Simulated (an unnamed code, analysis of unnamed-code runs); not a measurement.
## Charge state 0 of V_Al-H in Al2O3 (R-3c)

How does the lattice of Al2O3 (R-3c) respond to V_Al-H at charge 0, and which states lie at the filling edge? The model is a cell of 80 host atoms with 1 Al taken out and 1 H put in.

Calculated with the unnamed code; plane-wave PAW DFT, PBE; relaxation and single points of a defect supercell.

## 1. Starting point

The cell holds 80 atoms: 31 Al, 48 O and 1 H. Cell: a = 10.361 Å, b = 10.361 Å, c = 10.361 Å, α = 55.3°, β = 55.3°, γ = 55.3°. It derives from Al2O3 (space group R-3c). Nearest the centre at fractional (0.426, 0.426, 0.426): H80 at 0.87 Å, O48 at 1.87 Å, O25 at 1.87 Å, O19 at 1.87 Å, O17 at 1.99 Å, O24 at 1.99 Å, O46 at 1.99 Å, Al1 at 2.68 Å.

Known beforehand: the electronic dielectric constant, (3.29, 3.29, 3.26), and the static one, (9.66, 9.66, 11.75), from a response run on this crystal (DFPT, PBEsol) at that run's own cell.

The cell's shortest repeat is 9.6 Å.

## 2. Relaxing the atoms, PBE

Each atom starts 0.05 Å or so off its site in a random direction. Forces are taken at the zone centre alone.

The input, q0.relax_smeared/input.yaml:

```yaml
crystal:
  lattice:
    - [4.80788353, 2.77583285, 8.7484142]
    - [-4.80788353, 2.77583285, 8.7484142]
    - [0.0, -5.5516657, 8.7484142]
  atoms:
    - { symbol: Al, position: [0.32394385, 0.32394385, 0.32394385] }
    - { symbol: Al, position: [0.07394385, 0.07394385, 0.07394385] }
    - { symbol: Al, position: [0.17605615, 0.17605615, 0.17605615] }
    - { symbol: O, position: [0.22192543, 0.02807457, 0.375] }
    - { symbol: O, position: [0.47192543, 0.125, 0.27807457] }
    - { symbol: O, position: [0.02807457, 0.375, 0.22192543] }
    - { symbol: O, position: [0.375, 0.22192543, 0.02807457] }
    - { symbol: O, position: [0.125, 0.27807457, 0.47192543] }
    - { symbol: O, position: [0.27807457, 0.47192543, 0.125] }
    - { symbol: Al, position: [0.32394385, 0.32394385, 0.82394385] }
    - { symbol: Al, position: [0.42605615, 0.42605615, 0.92605615] }
    - { symbol: Al, position: [0.07394385, 0.07394385, 0.57394385] }
    - { symbol: Al, position: [0.17605615, 0.17605615, 0.67605615] }
    - { symbol: O, position: [0.22192543, 0.02807457, 0.875] }
    - { symbol: O, position: [0.47192543, 0.125, 0.77807457] }
    - { symbol: O, position: [0.02807457, 0.375, 0.72192543] }
    - { symbol: O, position: [0.375, 0.22192543, 0.52807457] }
    - { symbol: O, position: [0.125, 0.27807457, 0.97192543] }
    - { symbol: O, position: [0.27807457, 0.47192543, 0.625] }
    - { symbol: Al, position: [0.32394385, 0.82394385, 0.32394385] }
    - { symbol: Al, position: [0.42605615, 0.92605615, 0.42605615] }
    - { symbol: Al, position: [0.07394385, 0.57394385, 0.07394385] }
    - { symbol: Al, position: [0.17605615, 0.67605615, 0.17605615] }
    - { symbol: O, position: [0.22192543, 0.52807457, 0.375] }
    - { symbol: O, position: [0.47192543, 0.625, 0.27807457] }
    - { symbol: O, position: [0.02807457, 0.875, 0.22192543] }
    - { symbol: O, position: [0.375, 0.72192543, 0.02807457] }
    - { symbol: O, position: [0.125, 0.77807457, 0.47192543] }
    - { symbol: O, position: [0.27807457, 0.97192543, 0.125] }
    - { symbol: Al, position: [0.32394385, 0.82394385, 0.82394385] }
    - { symbol: Al, position: [0.42605615, 0.92605615, 0.92605615] }
    - { symbol: Al, position: [0.07394385, 0.57394385, 0.57394385] }
    - { symbol: Al, position: [0.17605615, 0.67605615, 0.67605615] }
    - { symbol: O, position: [0.22192543, 0.52807457, 0.875] }
    - { symbol: O, position: [0.47192543, 0.625, 0.77807457] }
    - { symbol: O, position: [0.02807457, 0.875, 0.72192543] }
    - { symbol: O, position: [0.375, 0.72192543, 0.52807457] }
    - { symbol: O, position: [0.125, 0.77807457, 0.97192543] }
    - { symbol: O, position: [0.27807457, 0.97192543, 0.625] }
    - { symbol: Al, position: [0.82394385, 0.32394385, 0.32394385] }
    - { symbol: Al, position: [0.92605615, 0.42605615, 0.42605615] }
    - { symbol: Al, position: [0.57394385, 0.07394385, 0.07394385] }
    - { symbol: Al, position: [0.67605615, 0.17605615, 0.17605615] }
    - { symbol: O, position: [0.72192543, 0.02807457, 0.375] }
    - { symbol: O, position: [0.97192543, 0.125, 0.27807457] }
    - { symbol: O, position: [0.52807457, 0.375, 0.22192543] }
    - { symbol: O, position: [0.875, 0.22192543, 0.02807457] }
    - { symbol: O, position: [0.625, 0.27807457, 0.47192543] }
    - { symbol: O, position: [0.77807457, 0.47192543, 0.125] }
    - { symbol: Al, position: [0.82394385, 0.32394385, 0.82394385] }
    - { symbol: Al, position: [0.92605615, 0.42605615, 0.92605615] }
    - { symbol: Al, position: [0.57394385, 0.07394385, 0.57394385] }
    - { symbol: Al, position: [0.67605615, 0.17605615, 0.67605615] }
    - { symbol: O, position: [0.72192543, 0.02807457, 0.875] }
    - { symbol: O, position: [0.97192543, 0.125, 0.77807457] }
    - { symbol: O, position: [0.52807457, 0.375, 0.72192543] }
    - { symbol: O, position: [0.875, 0.22192543, 0.52807457] }
    - { symbol: O, position: [0.625, 0.27807457, 0.97192543] }
    - { symbol: O, position: [0.77807457, 0.47192543, 0.625] }
    - { symbol: Al, position: [0.82394385, 0.82394385, 0.32394385] }
    - { symbol: Al, position: [0.92605615, 0.92605615, 0.42605615] }
    - { symbol: Al, position: [0.57394385, 0.57394385, 0.07394385] }
    - { symbol: Al, position: [0.67605615, 0.67605615, 0.17605615] }
    - { symbol: O, position: [0.72192543, 0.52807457, 0.375] }
    - { symbol: O, position: [0.97192543, 0.625, 0.27807457] }
    - { symbol: O, position: [0.52807457, 0.875, 0.22192543] }
    - { symbol: O, position: [0.875, 0.72192543, 0.02807457] }
    - { symbol: O, position: [0.625, 0.77807457, 0.47192543] }
    - { symbol: O, position: [0.77807457, 0.97192543, 0.125] }
    - { symbol: Al, position: [0.82394385, 0.82394385, 0.82394385] }
    - { symbol: Al, position: [0.92605615, 0.92605615, 0.92605615] }
    - { symbol: Al, position: [0.57394385, 0.57394385, 0.57394385] }
    - { symbol: Al, position: [0.67605615, 0.67605615, 0.67605615] }
    - { symbol: O, position: [0.72192543, 0.52807457, 0.875] }
    - { symbol: O, position: [0.97192543, 0.625, 0.77807457] }
    - { symbol: O, position: [0.52807457, 0.875, 0.72192543] }
    - { symbol: O, position: [0.875, 0.72192543, 0.52807457] }
    - { symbol: O, position: [0.625, 0.77807457, 0.97192543] }
    - { symbol: O, position: [0.77807457, 0.97192543, 0.625] }
    - { symbol: H, position: [0.518791, 0.357068, 0.447435] }
  host:
    repeats: [2, 2, 2]
    atoms:
      - { symbol: Al, position: [0.64788771, 0.64788771, 0.64788771] }
      - { symbol: Al, position: [0.85211229, 0.85211229, 0.85211229] }
      # ... 8 more atoms of the perfect host
basis:
  ecutwfc: 420
  xc_grid: 2
hamiltonian:
  xc: pbe
  pseudopotentials: { kind: paw, paw: { folder: soft_1 } }
kpoints:
  mp_grid: { grid: [1, 1, 1] }
scf:
  occupations: { method: fermi_dirac, width: 0.01 }
  max_iter: 60
output:
  forces: true
  charged_corrections:
    epsilon: [3.29, 3.29, 3.26]
    static_epsilon: [9.66, 9.66, 11.75]
    defect_position: [0.426056, 0.426056, 0.426056]
relax:
  f_tol: 0.01
  max_steps: 80
  random_displacement: { amplitude: 0.05, seed: 6041 }
checkpoint:
  write: "../q0.relax_smeared.run"
  compress: false
  write_wavefunctions: true
  write_every: 100000
```

Run with:

```
$ dft run input.yaml --threads 4 --pin off --max-ram 11304MiB --backend cpu --events-out ev --progress --plain --runs-dir out
```

Numbers of over 12 decimals in the logs are rounded to 6 here.

What it wrote:

```text
[... repeated set-up lines and file paths are left out, and long positions are rounded to six places ...]
Engine: dft, aarch64-unknown-linux-gnu
Pseudopotentials: kind: paw
Pseudopotential: Al, paw, valence charge 3, recommended cutoff 420 eV (normal), soft_1/Al.paw
Pseudopotential: O, paw, valence charge 6, recommended cutoff 420 eV (normal), soft_1/O.paw
Pseudopotential: H, paw, valence charge 1, recommended cutoff 420 eV (normal), soft_1/H.paw
Functional definition: PBE
  parameter kappa = 0.804
  parameter beta = 0.066725
  exchange = pbe_x(kappa = kappa, mu = beta*pi^2/3)
  correlation = pbe_c(beta = beta)
Crystal: 80 atoms, lattice volume = 700.532 Å³
Basis set: ecut = 420 eV, 13721 PW (Γ), exchange–correlation on 144×144×144 points (8 copies of the dense FFT grid, shifted against one another)
Bands: 271, of which v1, the nominal top of the filled ones, is band 191 counted from 1 (190 counted from 0)
Symmetry: 1 space group operations
k-points: 1
Non-local potential: Al, projectors of the file, l = 0: 2, l = 1: 2, l = 2: 1
Non-local potential: O, projectors of the file, l = 0: 2, l = 1: 2, l = 2: 1
Non-local potential: H, projectors of the file, l = 0: 2, l = 1: 1
PAW form: soft (Blöchl's): semilocal exchange-correlation on the pseudo side does not see the compensation charge
PAW one-centre angular grid: Al, 110 points (default); XC on 64 Gauss nodes
PAW one-centre angular grid: O, 110 points (default); XC on 64 Gauss nodes
PAW one-centre angular grid: H, 110 points (default); XC on 64 Gauss nodes
Initial density: superposition of atomic densities (chi_scale 0.1, normalization cell, long waves kept (reshape's long-wave potential 0.18 eV rms))
Initial wavefunctions: pseudopotential atomic-orbital guess
Functional: x = pbe(κ = 0.804, μ = 0.219515), c = pbe(β = 0.066725)
SCF iter   1: F=—  HF=-44051.379897 eV  |F-HF|=—  |Δ(HF+E_count)|=         —  Δρ=1.28e-1  dr2=1.09e2  ethr=3.10e-3  ⟨swp⟩=6.0  Hψ=1145  notcnv=0  defer=45
preconditioner: auto → Resta (q_TF=auto, 2.466 Å⁻¹)  ε∞=3.3  [insulator: Δε(μ)=0.046 eV  Ē_g=17.926 eV  σ=0.010 eV  W_gap=0.82  n_scr=174 (ndim 8)  ℏωp=27.4 eV  f_vac=0.000  D(μ)=32.71/eV (n_scr^D=296)  ε∞_Penn≈3.3]
SCF iter   2: F=—  HF=-44026.439667 eV  |F-HF|=—  |Δ(HF+E_count)|=    2.49e1  Δρ=4.93e-2  dr2=1.69e1  ethr=3.10e-3  ⟨swp⟩=2.0  Hψ=510  notcnv=0  defer=72
SCF iter   3: F=—  HF=-44023.717022 eV  |F-HF|=—  |Δ(HF+E_count)|=    2.72e0  Δρ=3.60e-2  dr2=8.10e0  ethr=3.10e-3  ⟨swp⟩=3.0  Hψ=354  notcnv=0  defer=72
SCF iter   4: F=—  HF=-44023.861580 eV  |F-HF|=—  |Δ(HF+E_count)|=   1.45e-1  Δρ=3.25e-2  dr2=8.67e0  ethr=2.12e-3  ⟨swp⟩=2.0  Hψ=314  notcnv=0  defer=73
SCF iter   5: F=—  HF=-44023.682470 eV  |F-HF|=—  |Δ(HF+E_count)|=   1.79e-1  Δρ=3.51e-2  dr2=1.06e1  ethr=2.12e-3  ⟨swp⟩=1.0  Hψ=197  notcnv=0  defer=73
SCF iter   6: F=—  HF=-44023.477995 eV  |F-HF|=—  |Δ(HF+E_count)|=   2.04e-1  Δρ=2.18e-2  dr2=3.40e0  ethr=2.12e-3  ⟨swp⟩=2.0  Hψ=313  notcnv=0  defer=74
SCF iter   7: F=—  HF=-44023.388739 eV  |F-HF|=—  |Δ(HF+E_count)|=   8.93e-2  Δρ=1.90e-2  dr2=2.79e0  ethr=8.90e-4  ⟨swp⟩=1.0  Hψ=197  notcnv=0  defer=74
SCF iter   8: F=—  HF=-44023.444405 eV  |F-HF|=—  |Δ(HF+E_count)|=   5.57e-2  Δρ=2.68e-2  dr2=5.64e0  ethr=7.32e-4  ⟨swp⟩=1.0  Hψ=197  notcnv=0  defer=74
SCF iter   9: F=—  HF=-44023.325864 eV  |F-HF|=—  |Δ(HF+E_count)|=   1.19e-1  Δρ=1.49e-2  dr2=1.97e0  ethr=7.32e-4  ⟨swp⟩=1.0  Hψ=197  notcnv=0  defer=74
SCF iter  10: F=—  HF=-44023.293163 eV  |F-HF|=—  |Δ(HF+E_count)|=   3.27e-2  Δρ=1.44e-2  dr2=1.89e0  ethr=5.17e-4  ⟨swp⟩=1.0  Hψ=197  notcnv=0  defer=74
SCF iter  11: F=—  HF=-44023.289888 eV  |F-HF|=—  |Δ(HF+E_count)|=   3.28e-3  Δρ=1.15e-2  dr2=1.03e0  ethr=4.94e-4  ⟨swp⟩=1.0  Hψ=197  notcnv=0  defer=74
SCF iter  12: F=—  HF=-44023.278973 eV  |F-HF|=—  |Δ(HF+E_count)|=   1.09e-2  Δρ=1.15e-2  dr2=1.21e0  ethr=2.69e-4  ⟨swp⟩=1.0  Hψ=312  notcnv=0  defer=74
SCF iter  13: F=—  HF=-44023.267125 eV  |F-HF|=—  |Δ(HF+E_count)|=   1.18e-2  Δρ=8.19e-3  dr2=5.22e-1  ethr=2.69e-4  ⟨swp⟩=1.0  Hψ=197  notcnv=0  defer=74
SCF iter  14: F=—  HF=-44023.260602 eV  |F-HF|=—  |Δ(HF+E_count)|=   6.52e-3  Δρ=4.42e-3  dr2=1.80e-1  ethr=1.37e-4  ⟨swp⟩=1.0  Hψ=197  notcnv=0  defer=74
SCF iter  15: F=—  HF=-44023.257993 eV  |F-HF|=—  |Δ(HF+E_count)|=   2.61e-3  Δρ=1.75e-3  dr2=1.92e-2  ethr=4.70e-5  ⟨swp⟩=1.0  Hψ=197  notcnv=0  defer=74
SCF iter  16: F=—  HF=-44023.264822 eV  |F-HF|=—  |Δ(HF+E_count)|=   6.83e-3  Δρ=7.33e-3  dr2=4.53e-1  ethr=5.03e-6  ⟨swp⟩=2.0  Hψ=203  notcnv=0  defer=74  recentre
SCF iter  17: F=—  HF=-44023.257963 eV  |F-HF|=—  |Δ(HF+E_count)|=   6.86e-3  Δρ=2.29e-3  dr2=4.80e-2  ethr=5.03e-6  ⟨swp⟩=1.0  Hψ=197  notcnv=0  defer=74
SCF iter  18: F=—  HF=-44023.257455 eV  |F-HF|=—  |Δ(HF+E_count)|=   5.08e-4  Δρ=1.36e-3  dr2=1.70e-2  ethr=5.03e-6  ⟨swp⟩=1.0  Hψ=197  notcnv=0  defer=74
SCF iter  19: F=—  HF=-44023.257274 eV  |F-HF|=—  |Δ(HF+E_count)|=   1.81e-4  Δρ=8.31e-4  dr2=6.86e-3  ethr=4.46e-6  ⟨swp⟩=1.0  Hψ=197  notcnv=0  defer=74
SCF iter  20: F=—  HF=-44023.257192 eV  |F-HF|=—  |Δ(HF+E_count)|=   8.17e-5  Δρ=2.67e-4  dr2=5.83e-4  ethr=1.80e-6  ⟨swp⟩=1.0  Hψ=197  notcnv=0  defer=74
SCF iter  21: F=—  HF=-44023.257729 eV  |F-HF|=—  |Δ(HF+E_count)|=   5.36e-4  Δρ=8.32e-5  dr2=7.25e-5  ethr=1.53e-7  ⟨swp⟩=1.0  Hψ=271  notcnv=0  defer=74
SCF iter  22: F=—  HF=-44023.257727 eV  |F-HF|=—  |Δ(HF+E_count)|=   1.56e-6  Δρ=4.63e-5  dr2=2.22e-5  ethr=1.90e-8  ⟨swp⟩=2.0  Hψ=198  notcnv=0  defer=74
SCF iter  23: F=-44023.257725 eV  HF=-44023.257727 eV  |F-HF|=1.16e-6  |Δ(HF+E_count)|=   4.40e-7  Δρ=1.05e-5  dr2=1.25e-6  ethr=6.54e-10  ⟨swp⟩=3.0  Hψ=720  notcnv=0
SCF 1 converged in 23 iterations: F = -44023.257725 eV  dr2 = 1.25e-6
  greatest PAW one-centre occupation: 0.865 electrons in one spin orbital (limit 2), on the O atom at site 24 (counted from 0), in its partial waves of l = 0
relax step   1: F+E_penalty+E_count = -44023.25772540 eV  Δ(F+E_penalty+E_count) = +0.000e0 eV  max|allowed force component| = 2.658e0 eV/Å  Δτ_max = 0.0000 Å  (23 SCF iters, dr2 threshold 2.50e-6 eV, accepted)
[... the SCF cycles and remarks between the steps are left out from here to the last step ...]
relax step   2: F+E_penalty+E_count = -44024.98952805 eV  Δ(F+E_penalty+E_count) = -1.732e0 eV  max|allowed force component| = 2.033e0 eV/Å  Δτ_max = 0.1420 Å  (11 SCF iters, dr2 threshold 1.00e-4 eV, accepted)
relax step   3: F+E_penalty+E_count = -44025.98572997 eV  Δ(F+E_penalty+E_count) = -9.962e-1 eV  max|allowed force component| = 1.216e0 eV/Å  Δτ_max = 0.2000 Å  (15 SCF iters, dr2 threshold 1.00e-4 eV, accepted)
relax step   4: F+E_penalty+E_count = -44026.06434291 eV  Δ(F+E_penalty+E_count) = -7.861e-2 eV  max|allowed force component| = 1.879e-1 eV/Å  Δτ_max = 0.0949 Å  (11 SCF iters, dr2 threshold 1.00e-4 eV, accepted)
relax step   5: F+E_penalty+E_count = -44026.07034494 eV  Δ(F+E_penalty+E_count) = -6.002e-3 eV  max|allowed force component| = 3.646e-2 eV/Å  Δτ_max = 0.0089 Å  (12 SCF iters, dr2 threshold 2.21e-6 eV, accepted)
relax step   6: F+E_penalty+E_count = -44026.07084597 eV  Δ(F+E_penalty+E_count) = -5.010e-4 eV  max|allowed force component| = 1.470e-2 eV/Å  Δτ_max = 0.0023 Å  (12 SCF iters, accepted)
SCF iter   1: F=—  HF=-44026.070836 eV  |F-HF|=—  |Δ(HF+E_count)|=         —  Δρ=1.54e-3  dr2=2.23e-2  ethr=3.96e-5  ⟨swp⟩=4.0  Hψ=442  notcnv=0  defer=75
SCF iter   2: F=—  HF=-44026.070744 eV  |F-HF|=—  |Δ(HF+E_count)|=   9.24e-5  Δρ=1.47e-3  dr2=1.47e-2  ethr=5.84e-6  ⟨swp⟩=1.0  Hψ=312  notcnv=0  defer=75
SCF iter   3: F=—  HF=-44026.070488 eV  |F-HF|=—  |Δ(HF+E_count)|=   2.55e-4  Δρ=3.50e-4  dr2=1.38e-3  ethr=3.84e-6  ⟨swp⟩=1.0  Hψ=196  notcnv=0  defer=75
SCF iter   4: F=—  HF=-44026.070488 eV  |F-HF|=—  |Δ(HF+E_count)|=   1.87e-8  Δρ=2.10e-4  dr2=5.77e-4  ethr=3.62e-7  ⟨swp⟩=1.0  Hψ=196  notcnv=0  defer=75
SCF iter   5: F=—  HF=-44026.070469 eV  |F-HF|=—  |Δ(HF+E_count)|=   1.90e-5  Δρ=1.53e-4  dr2=2.89e-4  ethr=1.51e-7  ⟨swp⟩=1.0  Hψ=196  notcnv=0  defer=75
SCF iter   6: F=—  HF=-44026.070466 eV  |F-HF|=—  |Δ(HF+E_count)|=   3.79e-6  Δρ=9.72e-5  dr2=1.14e-4  ethr=7.56e-8  ⟨swp⟩=1.0  Hψ=196  notcnv=0  defer=75
SCF iter   7: F=—  HF=-44026.070466 eV  |F-HF|=—  |Δ(HF+E_count)|=   2.53e-7  Δρ=6.48e-5  dr2=5.02e-5  ethr=2.99e-8  ⟨swp⟩=1.0  Hψ=196  notcnv=0  defer=75
SCF iter   8: F=—  HF=-44026.071004 eV  |F-HF|=—  |Δ(HF+E_count)|=   5.38e-4  Δρ=2.13e-5  dr2=5.36e-6  ethr=1.31e-8  ⟨swp⟩=1.0  Hψ=196  notcnv=0  defer=75
SCF iter   9: F=—  HF=-44026.071004 eV  |F-HF|=—  |Δ(HF+E_count)|=   1.18e-7  Δρ=2.00e-5  dr2=4.67e-6  ethr=1.40e-9  ⟨swp⟩=1.0  Hψ=196  notcnv=0  defer=75
SCF iter  10: F=—  HF=-44026.071004 eV  |F-HF|=—  |Δ(HF+E_count)|=   9.55e-8  Δρ=8.38e-6  dr2=8.82e-7  ethr=1.22e-9  ⟨swp⟩=1.0  Hψ=196  notcnv=0  defer=75
SCF iter  11: F=—  HF=-44026.071004 eV  |F-HF|=—  |Δ(HF+E_count)|=   1.85e-8  Δρ=4.91e-6  dr2=2.82e-7  ethr=2.31e-10  ⟨swp⟩=2.0  Hψ=197  notcnv=0  defer=75
SCF iter  12: F=—  HF=-44026.071004 eV  |F-HF|=—  |Δ(HF+E_count)|=   3.75e-9  Δρ=4.82e-6  dr2=2.35e-7  ethr=2.62e-11  ⟨swp⟩=3.0  Hψ=612  notcnv=0
SCF iter  13: F=-44026.071004 eV  HF=-44026.071004 eV  |F-HF|=1.07e-8  |Δ(HF+E_count)|=   3.88e-9  Δρ=1.07e-6  dr2=1.28e-8  ethr=2.62e-11  ⟨swp⟩=2.0  Hψ=473  notcnv=0
SCF 7 converged in 13 iterations: F = -44026.071004 eV  dr2 = 1.28e-8
relax step   7: F+E_penalty+E_count = -44026.07100385 eV  Δ(F+E_penalty+E_count) = -1.579e-4 eV  max|allowed force component| = 6.733e-3 eV/Å  Δτ_max = 0.0023 Å  (13 SCF iters, accepted)
NSCF: frozen V_eff on 1 k-points
the band table was solved once a step of the walk had ended and its energy, with any forces and stress, was formed, with the checks that follow a solve (1305 applications of the Hamiltonian). They found nothing against the state; [...]
SCF converged after 13 iterations
Free energy (F): -44026.071004 eV
Harris-Foulkes:  -44026.071004 eV  (|F-HF|=1.07e-8)
Internal energy: -44026.043600 eV  (E = F + TS)
E sigma→0 (E₀):  -44026.057302 eV
Entropy (-TS):   -0.027403 eV (-0.343 meV/atom)
Fermi energy:    7.261923 eV
--- Per-component energies (eV) ---
  E_band       = 308.286453
  E_kinetic    = 9070.246000
  E_local      = -16091.157398  (includes V_loc(G=0)·N_el)
  E_nonlocal   = 2795.988331
  E_hartree    = 6080.299588
  E_xc         = -4691.571927
  E_vxc        = -5407.645307  (∫ρ·V_xc dr)
  E_paw        = -22387.078578  (= ΣΔE_a)
  E_vpaw       = -2219.781401  (= ΣTr[D̂ρ^β])
  E_aug_tail   = 0.036939  (compensation charges beyond the density's cutoff)
  E_ewald      = -18802.806555
  E_smearing   = -0.027403  (= −TS)
  E_closure    = 0.000000  (closes the sum)
  Σ components = -44026.071004   (vs F -44026.071004, Δ=0.00e0)
--- Forces (eV/Å), atoms counted from 1 ---
  atom   1  Al     0.00240930     0.00315418    -0.00250225
  atom   2  Al     0.00066950     0.00039871    -0.00125355
  [... 14 atoms left out ...]
  atom  17  O      0.00032254    -0.00106557     0.00045414
  [... 1 atom left out ...]
  atom  19  O     -0.00617360    -0.00366814    -0.00153456
  [... 4 atoms left out ...]
  atom  24  O     -0.00057391    -0.00156750     0.00045269
  atom  25  O      0.00264952    -0.00099997     0.00213351
  [... 6 atoms left out ...]
  atom  32  Al    -0.00092465     0.00437050    -0.00072624
  [... 13 atoms left out ...]
  atom  46  O      0.00015672     0.00073518    -0.00109406
  [... 1 atom left out ...]
  atom  48  O      0.00536704    -0.00673281     0.00155509
  [... 13 atoms left out ...]
  atom  62  Al    -0.00095091     0.00456504     0.00108875
  [... 17 atoms left out ...]
  atom  80  H     -0.00136680     0.00631215    -0.00115813
  max |Σ_I F_I| component: 3.08e-5 eV/Å
--- Band table (eV) ---
  k-point 0: bands = ["-12.0670", "-11.6722", "-10.9616", "-10.9379", [... 263 left out ...] "20.0236", "20.0288", "20.0671", "20.1185"]
--- Relaxed structure (7 steps of the walk, 7 accepted, 0 SCFs on fresh bases) ---
  F+E_penalty+E_count = -44026.07100385 eV   max|allowed force component| = 6.733e-3 eV/Å
  atoms:
    - { symbol: Al, position: [0.330837, 0.327999, 0.329092] }
    - { symbol: Al, position: [0.074335, 0.073635, 0.073309] }
    [... 14 atoms left out ...]
    - { symbol: O, position: [0.372439, 0.206600, 0.532568] }
    [... 1 atom left out ...]
    - { symbol: O, position: [0.265369, 0.473726, 0.638281] }
    [... 4 atoms left out ...]
    - { symbol: O, position: [0.208046, 0.532050, 0.369636] }
    - { symbol: O, position: [0.477268, 0.636746, 0.264488] }
    [... 6 atoms left out ...]
    - { symbol: Al, position: [0.087601, 0.567757, 0.566202] }
    [... 13 atoms left out ...]
    - { symbol: O, position: [0.533657, 0.369608, 0.208344] }
    [... 1 atom left out ...]
    - { symbol: O, position: [0.631178, 0.276571, 0.468972] }
    [... 13 atoms left out ...]
    - { symbol: Al, position: [0.569709, 0.566466, 0.085494] }
    [... 17 atoms left out ...]
    - { symbol: H, position: [0.531097, 0.379919, 0.455971] }
```

It took 50 s on 4 threads of Arm Neoverse V1, shared host; peak memory 0.95 GiB.

Step by step:

| step | energy less that of the first step (eV) | largest force component (eV/Å) |
| --- | --- | --- |
| 1 | 0.0000 | 2.6580 |
| 2 | -1.7318 | 2.0330 |
| 3 | -2.7280 | 1.2159 |
| 4 | -2.8066 | 0.1879 |
| 5 | -2.8126 | 0.0365 |
| 6 | -2.8131 | 0.0147 |
| 7 | -2.8133 | 0.0067 |

The atoms that moved most (Å, from the sites as typed, ahead of the random displacement, the mean shift of all atoms taken out):

```
atom      dx      dy      dz  length
 H80  -0.058   0.044   0.383   0.389
 O24  -0.093  -0.003  -0.133   0.163
 O17   0.054  -0.080  -0.117   0.152
 O46   0.045   0.070  -0.117   0.144
 Al1   0.006  -0.004   0.141   0.141
 O19  -0.077  -0.110   0.021   0.136
 O25  -0.038   0.117   0.031   0.127
Al32   0.088   0.058  -0.002   0.105
```

The largest force component ends at 0.0067 eV/Å, within the tolerance of 0.01 eV/Å. The energy fell by 2.81 eV, counted from the randomly displaced start.

Neighbours of the ideal centre at the end:

```csv
atom,distance (Å)
H80,1.064
O48,1.912
O19,1.996
O25,1.999
O46,2.138
O17,2.140
O24,2.144
Al1,2.539
```

Neighbours of the added atoms: H80: O48 0.99, O25 2.21, O19 2.28 Å.

(Continued in part 2 of 2.)

[Logs are printed without paths, hosts, clocks, repeated set-up lines and the standing remarks that a program may print on its own settings, such as how far it seeks lower states.]

[Hosts, paths, dates, database ids (printed as entryN), source tags and the programs' standing remarks are cut or masked in the printed files.]

[A defect's name tells the site on which it was built; relaxed atoms can leave that site.]

[For some hosts the program warned that the k-mesh of the response run may be too coarse for force constants and the static dielectric constant; such warnings are not shown here.]
